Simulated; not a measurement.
# Bands by layer and vacuum level of trilayer ZrBrN, part 4 of 4

Aim: the bands that angle-resolved photoemission would see on trilayer ZrBrN, and the vacuum level.

DFT, LDA, plane-wave PAW, default files, scalar-relativistic.

So far, gap on the k-mesh (eV): step 2 (the crystal that the slab is cut from) 1.52.

**5. A slab without images along the normal**

Cutting the Coulomb interaction along the normal removes the images by another route.

The input, input.yaml:

```yaml
crystal:
  lattice:
    - [3.581, 0.0, 0.0]
    - [0.0, 4.116, 0.0]
    - [0.0, 0.0, 38.4927]
  atoms:
    - { symbol: Br, position: [0.5, 0.5, 0.7827483784] }
    - { symbol: Zr, position: [0.0, 0.5, 0.7297208566] }
    - { symbol: "N", position: [0.0, 0.0, 0.7152989748] }
    - { symbol: "N", position: [0.5, 0.5, 0.7001035776] }
    - { symbol: Zr, position: [0.5, 0.0, 0.6856795156] }
    - { symbol: Br, position: [0.0, 0.0, 0.6328079757] }
    - { symbol: Br, position: [0.5, 0.5, 0.5748653468] }
    - { symbol: Zr, position: [0.0, 0.5, 0.5219926973] }
    - { symbol: "N", position: [0.0, 0.0, 0.5076310555] }
    - { symbol: "N", position: [0.5, 0.5, 0.4923689445] }
    - { symbol: Zr, position: [0.5, 0.0, 0.4780073027] }
    - { symbol: Br, position: [0.0, 0.0, 0.4251346532] }
    - { symbol: Br, position: [0.5, 0.5, 0.3671920243] }
    - { symbol: Zr, position: [0.0, 0.5, 0.3143204844] }
    - { symbol: "N", position: [0.0, 0.0, 0.2998964224] }
    - { symbol: "N", position: [0.5, 0.5, 0.2847010252] }
    - { symbol: Zr, position: [0.5, 0.0, 0.2702791434] }
    - { symbol: Br, position: [0.0, 0.0, 0.2172516216] }
  periodic: [true, true, false]
kpoints:
  mp_grid: { grid: [8, 6, 1] }
scf:
  occupations: { method: fermi_dirac, width: 0.02 }
  n_extra_bands: 20
hamiltonian:
  xc: lda
  pseudopotentials: { kind: paw }
output:
  forces: true
  write_potential: true
  volumetric_format: []
  dos:
    projected:
      site_lists:
        layer_1: [0]
        layer_2: [1]
        layer_3: [2]
        middle: [7, 8, 9, 10]
        other_layers: [3, 4, 5, 6, 11, 12, 13, 14, 15, 16, 17]
    de: 0.05
    e_range: [-30, 12]
    method: { smearing: { sigma: 0.12, scheme: gaussian } }
```

On the command line:

```bash
$ dft run input.yaml --threads 4 --pin off --max-ram 14336MiB --backend cpu --events-out ev --progress --plain --runs-dir out
```

Numbers of over 12 decimals in the logs are rounded to 6 here.

The log of the run:

```text
Warning: crystal.periodic: the lattice vector that does not repeat stood 0.000° off the slab's normal, 38.493 Å along it as the deck builds it. The run solves the slab on a vector along the normal, 67.335 Å long, with every atom where it was (on the deck's vector they left 16.73 Å outside them, and the widest stretch free of ions among them is 2.23 Å). A fractional position that the run reports is one of the run's ce [...]
crystal.periodic: the lattice vector that does not repeat stood 0.000° off the slab's normal, 38.493 Å along it as the deck builds it. The run solves the slab on a vector along the normal, 67.335 Å long, with every atom where it was (on the deck's vector they left 16.73 Å outside them, and the widest stretch free of ions among them is 2.23 Å). A fractional position that the run reports is one of the run's cell, which [...]
[...]
Crystal: 18 atoms, lattice volume = 992.477 Å³
Basis set: ecut = 420 eV, 19167 PW (Γ)
Bands: 92, of which v1, the nominal top of the filled ones, is band 72 counted from 1 (71 counted from 0)
Symmetry: 8 space group operations
[...]
k-points: 20 of 48
[...]
SCF iter   1: F=—  HF=-42901.808895 eV  |F-HF|=—  |Δ(HF+E_count)|=         —  Δρ=5.48e-3  dr2=3.27e-1  ethr=1.77e-3  ⟨swp⟩=12.8  Hψ=12241  notcnv=0  defer=42
[...]
SCF iter   9: F=-42901.745992 eV  HF=-42901.745992 eV  |F-HF|=3.83e-8  |Δ(HF+E_count)|=   7.17e-8  Δρ=1.83e-6  dr2=6.99e-8  ethr=6.94e-11  ⟨swp⟩=30.6  Hψ=21680  notcnv=0
SCF 1 converged in 9 iterations: F = -42901.745992 eV  dr2 = 6.99e-8
[...]
SCF converged after 9 iterations
Free energy (F): -42901.745992 eV
[...]
Internal energy: -42901.745992 eV  (E = F + TS)
E sigma→0 (E₀):  -42901.745992 eV
Fermi energy:    -5.759740 eV
[...]
--- Forces (eV/Å), atoms counted from 1 ---
  atom   1  Br    -0.00000000    -0.00000000     0.11984613
  atom   2  Zr    -0.00000000     0.00000000     0.06453814
  atom   3  N      0.00000000    -0.00000000    -0.01039586
  atom   4  N     -0.00000000     0.00000000     0.00877195
  atom   5  Zr    -0.00000000    -0.00000000     0.02199103
  atom   6  Br    -0.00000000     0.00000000     0.00083026
  atom   7  Br     0.00000000     0.00000000    -0.00186666
  atom   8  Zr    -0.00000000    -0.00000000     0.00002965
  atom   9  N      0.00000000     0.00000000    -0.01018807
  atom  10  N     -0.00000000    -0.00000000     0.01018807
  atom  11  Zr     0.00000000     0.00000000    -0.00002965
  atom  12  Br    -0.00000000    -0.00000000     0.00186666
  atom  13  Br     0.00000000    -0.00000000    -0.00083026
  atom  14  Zr     0.00000000     0.00000000    -0.02199103
  atom  15  N      0.00000000    -0.00000000    -0.00877195
  atom  16  N     -0.00000000     0.00000000     0.01039586
  atom  17  Zr     0.00000000    -0.00000000    -0.06453814
  atom  18  Br     0.00000000     0.00000000    -0.11984613
  max |Σ_I F_I| component: 5.55e-17 eV/Å
--- Band table (eV; the first three rows and the last of 20) ---
  k-point 0: bands = [... 68 lower, -6.9822, -6.6157, -6.5794, -6.5467, -4.9598, -4.9518, -4.9518, -3.3138, ... 16 higher]
  k-point 1: bands = [... 68 lower, -7.2207, -6.9785, -6.9710, -6.9679, -4.2913, -4.2777, -4.2710, -3.4630, ... 16 higher]
  k-point 2: bands = [... 68 lower, -7.5672, -7.5087, -7.4796, -7.4116, -3.5947, -3.5315, -3.4841, -3.4720, ... 16 higher]
  k-point 19: bands = [... 68 lower, -8.1268, -8.1268, -8.0436, -8.0436, -3.4802, -3.4802, -3.4261, -3.4261, ... 16 higher]
  ° read free of the cell's end (the report's vacuum.weakly_bound_levels)
```

The job ended after 66 s (4 threads of Arm Neoverse V1, shared host; peak memory 3.1 GiB).

This step gave:

* free energy: -42901.7460 eV
* Fermi energy: -5.760 eV

The DOS has structure finer than the step of the table below, so its rows give means over 2 eV, whole bins alone (the curve runs from -28.5 to 4.76 eV). Peaks (eV: height): total -26.5: 39.7, -26.0: 64.5, -14.0: 27.6, -3.5: 31.1; Br 4p -3.6: 8.35, -2.6: 10.9, -1.5: 15.0, -1.1: 14.2; N 2p -4.4: 5.73, -3.4: 13.0, -1.0: 9.54, 3.5: 2.57; Zr 4d -12.6: 2.62, -3.5: 9.07, 3.5: 16.4, 4.2: 12.7; N 2s -26.6: 1.26, -12.5: 8.48, -12.1: 9.21.

* holds the states left over by the projection beside any projected weight of its own. Table of DOS by E, zero at the valence-band maximum; means over each step; 7 of 9 lines; values in states/eV/cell:

| E (eV) | total | Br 4p | N 2p | Zr 4d | N 2s | Zr 5s | Zr 5p* |
| --- | --- | --- | --- | --- | --- | --- | --- |
| -26 | 18.0 | 0.0564 | 0.337 | 0.0716 | 0.193 | 0.0635 | 0 |
| -24 | 0 | 0 | 0 | 0 | 0 | 0 | 0 |
| -22 | 0 | 0 | 0 | 0 | 0 | 0 | 0 |
| -20 | 0 | 0 | 0 | 0 | 0 | 0 | 0 |
| -18 | 0 | 0 | 0 | 0 | 0 | 0 | 0 |
| -16 | 7.0e-5 | 0 | 0 | 0 | 0 | 1.4e-5 | 0 |
| -14 | 6.24 | 0.0280 | 0.00805 | 0.316 | 0.183 | 0.415 | 0.0370 |
| -12 | 5.76 | 0.00509 | 0.0182 | 0.972 | 3.96 | 0.375 | 0.271 |
| -10 | 0 | 0 | 0 | 0 | 0 | 0 | 0 |
| -8 | 0 | 0 | 0 | 0 | 0 | 0 | 0 |
| -6 | 0.00394 | 5.5e-4 | 0.00182 | 0.00108 | 0 | 4.3e-4 | 5.3e-5 |
| -4 | 14.9 | 4.29 | 5.72 | 4.04 | 0.0633 | 0.453 | 0.268 |
| -2 | 17.9 | 10.5 | 4.51 | 2.20 | 0.100 | 0.196 | 0.277 |
| 0 | 3.16 | 1.04 | 1.79 | 0.216 | 0.0153 | 0.0222 | 0.0755 |
| 2 | 2.80 | 0.135 | 0.298 | 2.23 | 0.0270 | 0.0208 | 0.0860 |

The planar mean, electrostatic potential oscillates, so the rows of the table below give means over windows of 1.96 Å about each position, cut where the curve ends. Its maxima inside the range that stand out by 2 % of the span (Å: eV): 9.3: 1.46, 11.2: -10.6, 13.2: 1.36, 15.2: 4.34, 17.4: 1.09, 19.4: -10.7, 21.3: 1.13, 23.3: 4.40, 25.3: 1.39, 27.2: -10.6, 29.2: 1.42. Its minima: 8.4: -5.52, 10.7: -11.7, 11.8: -11.7, 14.0: -5.51, 16.3: -5.40, 18.8: -11.7, 19.6: -11.5, 22.2: -5.56, 24.4: -5.61, 26.7: -11.7, 27.8: -11.7, 30.0: -5.42.

From the valence-band maximum. The planar mean, electrostatic potential by z; means over each step:

| z (Å) | planar mean, electrostatic potential (eV) |
| --- | --- |
| 0.98 | 6.55 |
| 2.94 | 6.55 |
| 4.90 | 6.54 |
| 6.86 | 5.33 |
| 8.82 | -2.11 |
| 10.78 | -9.82 |
| 12.74 | -4.31 |
| 14.70 | -0.426 |
| 16.66 | -1.99 |
| 18.62 | -9.08 |
| 20.58 | -5.05 |
| 22.54 | -0.779 |
| 24.50 | -1.77 |
| 26.46 | -8.22 |
| 28.42 | -5.87 |
| 30.38 | -0.799 |
| 32.34 | 6.42 |
| 34.30 | 6.55 |
| 36.26 | 6.55 |
| 38.22 | 6.55 |
| 40.18 | 6.55 |
| 42.14 | 6.55 |
| 44.10 | 6.55 |
| 46.06 | 6.55 |
| 48.02 | 6.55 |
| 49.98 | 6.55 |
| 51.94 | 6.55 |
| 53.90 | 6.55 |
| 55.86 | 6.55 |
| 57.82 | 6.55 |
| 59.78 | 6.55 |
| 61.74 | 6.55 |
| 63.70 | 6.55 |
| 65.66 | 6.55 |

The two runs compared:

| quantity | this run | base run | difference |
| --- | --- | --- | --- |
| gap on the k-mesh (eV) | 1.5869 | 1.5869 | -3.3e-7 |

The ionisation potential, upper vacuum level less the lowest empty level (Kohn–Sham affinity) and gap on the k-mesh move by 0.00 eV at most against the base run, so this change doesn't matter for them.

**6. Constant-energy maps**

Analysers record intensity over the zone at fixed energy, so the same weights are taken on a square grid of wave vectors.

input.yaml: that of step 5 with these lines changed.

```diff
@@ -24,3 +24,2 @@
     - { symbol: Br, position: [0.0, 0.0, 0.2172516216] }
-  periodic: [true, true, false]
 kpoints:
@@ -37,12 +36,18 @@
   volumetric_format: []
-  dos:
-    projected:
-      site_lists:
-        layer_1: [0]
-        layer_2: [1]
-        layer_3: [2]
-        middle: [7, 8, 9, 10]
-        other_layers: [3, 4, 5, 6, 11, 12, 13, 14, 15, 16, 17]
-    de: 0.05
-    e_range: [-30, 12]
-    method: { smearing: { sigma: 0.12, scheme: gaussian } }
+  eigenstates:
+    kpoints:
+      - [0.379912, 0.2872711, 0.0]
+      - [0.431586, 0.2872711, 0.0]
+      - [0.48326, 0.2872711, 0.0]
+      - [-0.465066, 0.2872711, 0.0]
+      - [-0.413392, 0.2872711, 0.0]
+      - [-0.361718, 0.2872711, 0.0]
+      # [... 161 more points ...]
+      - [-0.051674, 0.0, 0.0]
+      - [0.0, 0.0, 0.0]
+    e_range: [-3.0, 1.5]
+    unfold:
+      supercell_matrix: [[1, 0, 0], [0, 1, 0], [0, 0, 1]]
+      layers:
+        axis: 3
+        edges: [0.113335, 0.27749, 0.43976, 0.56024, 0.722509, 0.886663]
```

The log of the run:

```text
[...]
Crystal: 18 atoms, lattice volume = 567.359 Å³
Basis set: ecut = 420 eV, 10939 PW (Γ)
Bands: 92, of which v1, the nominal top of the filled ones, is band 72 counted from 1 (71 counted from 0)
Symmetry: 8 space group operations
[...]
k-points: 20 of 48
[...]
SCF iter   1: F=—  HF=-42901.808889 eV  |F-HF|=—  |Δ(HF+E_count)|=         —  Δρ=7.18e-3  dr2=3.21e-1  ethr=1.77e-3  ⟨swp⟩=8.7  Hψ=8794  notcnv=0  defer=22
[...]
SCF iter   9: F=-42901.746110 eV  HF=-42901.746110 eV  |F-HF|=3.18e-8  |Δ(HF+E_count)|=   3.92e-8  Δρ=2.13e-6  dr2=4.33e-8  ethr=6.94e-11  ⟨swp⟩=21.2  Hψ=16694  notcnv=0
SCF 1 converged in 9 iterations: F = -42901.746110 eV  dr2 = 4.33e-8
[...]
SCF converged after 9 iterations
Free energy (F): -42901.746110 eV
[...]
Internal energy: -42901.746110 eV  (E = F + TS)
E sigma→0 (E₀):  -42901.746110 eV
Fermi energy:    2.884127 eV
[...]
--- Forces (eV/Å), atoms counted from 1 ---
  atom   1  Br     0.00000000     0.00000000     0.12071092
  atom   2  Zr     0.00000000     0.00000000     0.06460491
  atom   3  N      0.00000000     0.00000000    -0.00992495
  atom   4  N      0.00000000     0.00000000     0.00892862
  atom   5  Zr     0.00000000     0.00000000     0.02201551
  atom   6  Br     0.00000000     0.00000000     0.00101597
  atom   7  Br     0.00000000     0.00000000    -0.00175762
  atom   8  Zr     0.00000000     0.00000000     0.00004946
  atom   9  N      0.00000000     0.00000000    -0.01037836
  atom  10  N      0.00000000     0.00000000     0.01037836
  atom  11  Zr     0.00000000     0.00000000    -0.00004946
  atom  12  Br     0.00000000     0.00000000     0.00175762
  atom  13  Br     0.00000000     0.00000000    -0.00101597
  atom  14  Zr     0.00000000     0.00000000    -0.02201551
  atom  15  N      0.00000000     0.00000000    -0.00892862
  atom  16  N      0.00000000     0.00000000     0.00992495
  atom  17  Zr     0.00000000     0.00000000    -0.06460491
  atom  18  Br     0.00000000     0.00000000    -0.12071092
  max |Σ_I F_I| component: 2.78e-17 eV/Å
--- Band table (eV; the first three rows and the last of 20) ---
  k-point 0: bands = [... 68 lower, 1.6617, 2.0282, 2.0644, 2.0972, 3.6841, 3.6919, 3.6919, 5.3301, ... 16 higher]
  k-point 1: bands = [... 68 lower, 1.4233, 1.6655, 1.6728, 1.6760, 4.3525, 4.3661, 4.3728, 5.1808, ... 16 higher]
  k-point 2: bands = [... 68 lower, 1.0767, 1.1352, 1.1643, 1.2323, 5.0491, 5.1123, 5.1598, 5.1717, ... 16 higher]
  k-point 19: bands = [... 68 lower, 0.5170, 0.5170, 0.6003, 0.6003, 5.1636, 5.1636, 5.2177, 5.2177, ... 16 higher]
```

Wall time 3.7 min (4 threads); peak memory 4.2 GiB.

Numbers from this step:

```yaml
free_energy: -42901.7461 eV
fermi_energy: 2.884 eV
```

A(k, E = -0.30 eV), top over kx and ky. Zero: valence-band maximum; centre [0, 0, 0]; axes [1, 0, 0], [0, 1, 0].

Values in eV⁻¹, 12 rows by 16 columns, each cell a mean:
```
0.093 0.089 0.091 0.089 0.073 0.063 0.077 0.110 0.110 0.077 0.063 0.073 0.089 0.091 0.089 0.093
0.046 0.043 0.044 0.046 0.047 0.050 0.067 0.097 0.097 0.067 0.050 0.047 0.046 0.044 0.043 0.046
0.047 0.045 0.046 0.048 0.049 0.050 0.068 0.096 0.096 0.068 0.050 0.049 0.048 0.046 0.045 0.047
0.104 0.097 0.101 0.100 0.079 0.067 0.080 0.115 0.115 0.080 0.067 0.079 0.100 0.101 0.097 0.104
0.171 0.150 0.159 0.166 0.130 0.111 0.161 0.251 0.251 0.161 0.111 0.130 0.166 0.159 0.150 0.171
0.125 0.121 0.123 0.124 0.117 0.135 0.313 0.371 0.371 0.313 0.135 0.117 0.124 0.123 0.121 0.125
0.125 0.121 0.123 0.124 0.117 0.135 0.313 0.371 0.371 0.313 0.135 0.117 0.124 0.123 0.121 0.125
0.171 0.150 0.159 0.166 0.130 0.111 0.161 0.251 0.251 0.161 0.111 0.130 0.166 0.159 0.150 0.171
0.104 0.097 0.101 0.100 0.079 0.067 0.080 0.115 0.115 0.080 0.067 0.079 0.100 0.101 0.097 0.104
0.047 0.045 0.046 0.048 0.049 0.050 0.068 0.096 0.096 0.068 0.050 0.049 0.048 0.046 0.045 0.047
0.046 0.043 0.044 0.046 0.047 0.050 0.067 0.097 0.097 0.067 0.050 0.047 0.046 0.044 0.043 0.046
0.093 0.089 0.091 0.089 0.073 0.063 0.077 0.110 0.110 0.077 0.063 0.073 0.089 0.091 0.089 0.093
```
Columns: kx (Å⁻¹) from -1.09 to 1.09; rows upwards: ky (Å⁻¹) from -1.09 to 1.09.

A(k, E = -0.80 eV), top over kx and ky. Zero: valence-band maximum; centre [0, 0, 0]; axes [1, 0, 0], [0, 1, 0].

Ten even steps from '0' (0.10 eV⁻¹) to '9' (1.31 eV⁻¹):
```
4576445322247422235446754
2222221101135311011222222
0000000001135311000000000
0000000000134310000000000
0000000000134310000000000
0000000000135310000000000
1111111001135311001111111
5576554211246421124556755
2455322344469644432235542
2466322222258522222236642
4577544322267622234457754
7666776542455542456776667
6666666653455543566666666
7666776542455542456776667
4577544322267622234457754
2466322222258522222236642
2455322344469644432235542
5576554211246421124556755
1111111001135311001111111
0000000000135310000000000
0000000000134310000000000
0000000000134310000000000
0000000001135311000000000
2222221101135311011222222
4576445322247422235446754
```
Columns: kx (Å⁻¹) from -1.09 to 1.09; rows upwards: ky (Å⁻¹) from -1.09 to 1.09.

Levels are drawn here with a half width of 0.15 eV, so heights of A(k,E) don't compare between steps with other widths.

In the map at -0.30 eV the intensity peaks 0.20 Å⁻¹ from the map's centre (the map runs past the first zone), and 19 % of the points pass 30 % of that peak; the grid step of 0.09 Å⁻¹ is coarse against sharp contours.

**7. Outcome**

```json
{"ionisation potential": "6.55 eV", "electron affinity (Kohn–Sham)": "4.96 eV", "Zr 4d centre of the filled part above −10 eV, from the plotted curve, middle": "-3.09 eV"}
```

What this shows: The valence top of trilayer ZrBrN lies 6.55 eV below the vacuum and the lowest empty level 4.96 eV. At 21.2 eV the valence spectrum has its highest listed peaks within 10.8 eV at 1.5 eV (Br 4p) and 3.4 eV (mixed, Zr 4d leading). At 1486.7 eV the valence spectrum has its highest listed peaks within 13 eV at 1.6 eV (Br 4p), 2.7 eV (Br 4p), 3.4 eV (Br 4p) and 12.5 eV (N 2s), and the deeper Zr 4p line at 26.2 eV is higher still (without the spin–orbit splitting that a measurement shows). The shell named is the one with most of the intensity, cross sections included, not always the one with most states there. With Coulomb interaction cut along the normal, the ionisation potential stays within 0.02 eV. The in-plane lattice is the parent's, not this functional's own, and band edges are sensitive to such strain. The affinity uses the Kohn–Sham gap, which is too small, so the true affinity is lower and the true ionisation potential usually higher.

[Logs are printed without paths, hosts, clocks, repeated set-up lines and the standing remarks that a program may print on its own settings, such as how far it seeks lower states.]

[Hosts, paths, dates, database ids (printed as entryN), source tags and the programs' standing remarks are cut or masked in the printed files.]

[Maps of the electrostatic potential energy from the program leave out the sawtooth potential of an applied field or a dipole correction, so their vacuum need not be flat; work functions include it.]
